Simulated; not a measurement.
**MnSe in F-43m, not its usual structure: exchange against the Hubbard U, a fit and a prediction**

One exchange coupling of MnSe in F-43m, not its usual structure was computed for several values of U. Fit a simple law to all rows but one, and predict the row left out.

Main program and level: unnamed code; PBEsol with U = 4 eV on Mn d; plane-wave spin-polarised DFT, collinear, default PAW files, exchange couplings from one run's states.

The database entry behind the starting cell is an old determination (1938), so it need not match the best structure at ambient conditions.

### Step 1. Set-up

The structure is cubic, space group F-43m (No. 216). The conventional cell has a = 5.820 Å, b = 5.820 Å, c = 5.820 Å, α = 90.00°, β = 90.00°, γ = 90.00°. Nearest to Mn lie 4 Se at 2.52 Å. Nearest to Se lie 4 Mn at 2.52 Å. Farther neighbours and most contacts between anions are not listed.

### Step 2. The reference run

input.yaml

```yaml
crystal:
  lattice:
    - [0.0, 2.91, 2.91]
    - [5.82, 0.0, 5.82]
    - [5.82, 2.91, 2.91]
  atoms:
    - { symbol: Mn, position: [0.0, 0.0, 0.0], spin: 4.3 }
    - { symbol: Mn, position: [0.0, 0.5, 0.0], spin: -4.3 }
    - { symbol: Se, position: [0.25, 0.0, 0.25] }
    - { symbol: Se, position: [0.25, 0.5, 0.25] }
magnetization:
  spin_polarized: true
kpoints:
  mp_grid: { grid: [8, 4, 8] }
  band_path:
    path:
      - [0.0, 0.0, 0.0]
      - [0.5, 0.5, 0.5]
      - [0.5, 0.0, 0.5]
      - [0.0, 0.0, 0.0]
      - [0.0, 0.5, 0.5]
      - [0.5, 1.0, 1.0]
      - [0.5, 0.5, 1.0]
    npoints: 11
hamiltonian:
  xc: pbesol
  hubbard:
    sites: [{ species: Mn, l: d, u_eff: 4.0, starting_ns: occupation_matrices }]
    projectors: ortho-atomic
scf:
  occupations: { method: fermi_dirac, width: 0.05 }
  lower_state_search: "off"
output:
  write_bands: true
  eigenstates:
    nscf_kmesh: { grid: [8, 4, 8] }
    top_band: c46
    exchange_couplings: { magnetic: [{ species: Mn }] }
checkpoint:
  read: ground.run
```

Command:

```sh
dft run input.yaml --threads 4 --pin off --max-ram 8192MiB --backend cpu --events-out ev --progress --plain --runs-dir out
```

Numbers of over 12 decimals in the logs are rounded to 6 here.

What it wrote:

```text
[...]
k-point 0 ↑: bands = [... 27 lower, 5.1627, 6.6230, 6.9220, 6.9220, 9.1288, 10.0936, 10.2251, 10.6751, ... 8 higher]
  k-point 1 ↑: bands = [... 27 lower, 5.2713, 6.1609, 6.6821, 6.8841, 9.7242, 10.2934, 10.4278, 10.6698, ... 8 higher]
  k-point 2 ↑: bands = [... 27 lower, 5.5307, 5.5445, 6.5315, 6.8082, 10.2946, 10.4420, 10.6668, 10.8653, ... 8 higher]
  k-point 38 ↓: bands = [... 27 lower, 4.5560, 4.9167, 4.9167, 5.1666, 10.0001, 10.0001, 10.4396, 10.7349, ... 8 higher]
Occupation matrices written to <dir>
[key lines of the parts left out:]
SCF converged after 12 iterations
Magnetization: 0.0000 μB (31.0000 up, 31.0000 down)
Free energy (F): -18585.237153 eV
Fermi energy:    8.085822 eV
```

The job ended after 2.5 min (4 threads of Intel Xeon at 2.70GHz, shared host; peak memory 2.1 GiB; 9.4 min of CPU time).

The state is antiferromagnetic, the couplings are taken by the formula for constrained moments, and E = −Σ J_ij e_i·e_j over ordered pairs of unit vectors. The series follows the Mn–Mn pairs at 4.12 Å that are the strongest in this run (other pairs at that distance have -4.26 to -4.26 meV and are not followed). The other runs read the same saved state with another U_eff and converge it again.

### Step 3. The series

| U (eV) | J (meV) | mean-field temperature (K) | largest moment (μB) | cheapest rotation on the mesh | gap |
| --- | --- | --- | --- | --- | --- |
| 0 | -14.56 | 464 | 4.02 | negative | open |
| 2.4 | ? | ? | ? | ? | ? |
| 4 | -4.452 | 139 | 4.34 | negative | open |
| 5.6 | -2.623 | 80.9 | 4.41 | negative | open |

The cheapest rotation is the lowest energy of a small turn of the moments; a negative one marks a state that is not the lowest by its couplings. Wanted: J at U = 2.4 eV.

### Step 4. The fit

As a first guess: antiferromagnetic exchange by virtual hops, direct or through an anion, goes as t²/(U + Δ) in its simplest form, with a hopping t and an offset Δ that U does not change. Then 1/|J| is a straight line in U: 1/|J| = a + b U.

| x = U | y = 1/\|J\| | x − x̄ | y − ȳ | fit |
| --- | --- | --- | --- | --- |
| 0 | 0.06868 | -3.20 | -0.156 | 0.05660 |
| 4 | 0.2246 | 0.800 | -2.3e-4 | 0.2669 |
| 5.6 | 0.3812 | 2.4 | 0.156 | 0.3510 |

With x̄ = 3.200 and ȳ = 0.2248, least squares gives b = Σ(x − x̄)(y − ȳ)/Σ(x − x̄)² = 0.05258 and a = ȳ − b x̄ = 0.05660. At x = 2.4 the line gives y = 0.1828, so J = -5.47 meV.

### Step 5. Summary of results

| Item | Value |
| --- | --- |
| J predicted by the fit | -5.47 meV |
| J of the withheld run | -7.22 meV |
| mean-field temperature of the withheld run | 227 K |
| largest moment of the withheld run | 4.25 μB |
| its cheapest rotation and gap | negative, open |

The fit predicts -5.47 meV, and the withheld run gave -7.22 meV: a miss of 24 %. The line holds the rows used within 22 % of J, so this law does not describe the series. No offset Δ is read from this fit. In 4 of the 4 runs the program gave no Tyablikov temperature (state not lowest). In every row the state is not the lowest by its own couplings, so another order may lie lower. Where the cheapest rotation is negative the state is not the lowest by its own couplings, or nearly so, and the mean-field temperature can be that of another order; the fit is made on J alone.

What this leaves open: Leaving out the upper third of the empty bands moves the rigid couplings by up to 5.2 % in these runs, a measure of how firm the rows are. Temperatures are mean-field values for classical spins, which lie above the model's own transition. Against total energies, these couplings put the other orders at 15 meV («antiferro q=(0,0,1/2) +−», self-consistent 18) and 67 meV («ferro +», self-consistent 77) a magnetic atom above «antiferro q=(0,1/2,1/2) +−» (free energies at a smearing of 0.05 eV; pairs out to 10.9 Å, the last 1 Å of which moves the sums by up to 0.0094 meV; q in fractions of the reciprocal vectors of the smallest cell). The cell is a database entry; whether it is the phase that this substance takes at low temperature was not checked, so the results belong to this structure alone. The program's own search for lower states was off in the run that this rests on.

[Logs and program files are shortened in this print: banners, set-up blocks, solver, clock and traceback lines can be left out without a mark of their own.]

[Logs are printed without paths, hosts, clocks, repeated set-up lines and the standing remarks that a program may print on its own settings, such as how far it seeks lower states.]

[Hosts, paths, dates, database ids (printed as entryN), source tags and the programs' standing remarks are cut or masked in the printed files.]

[Where a cell is said to come from a database of computed structures, the database is the Materials Project.]
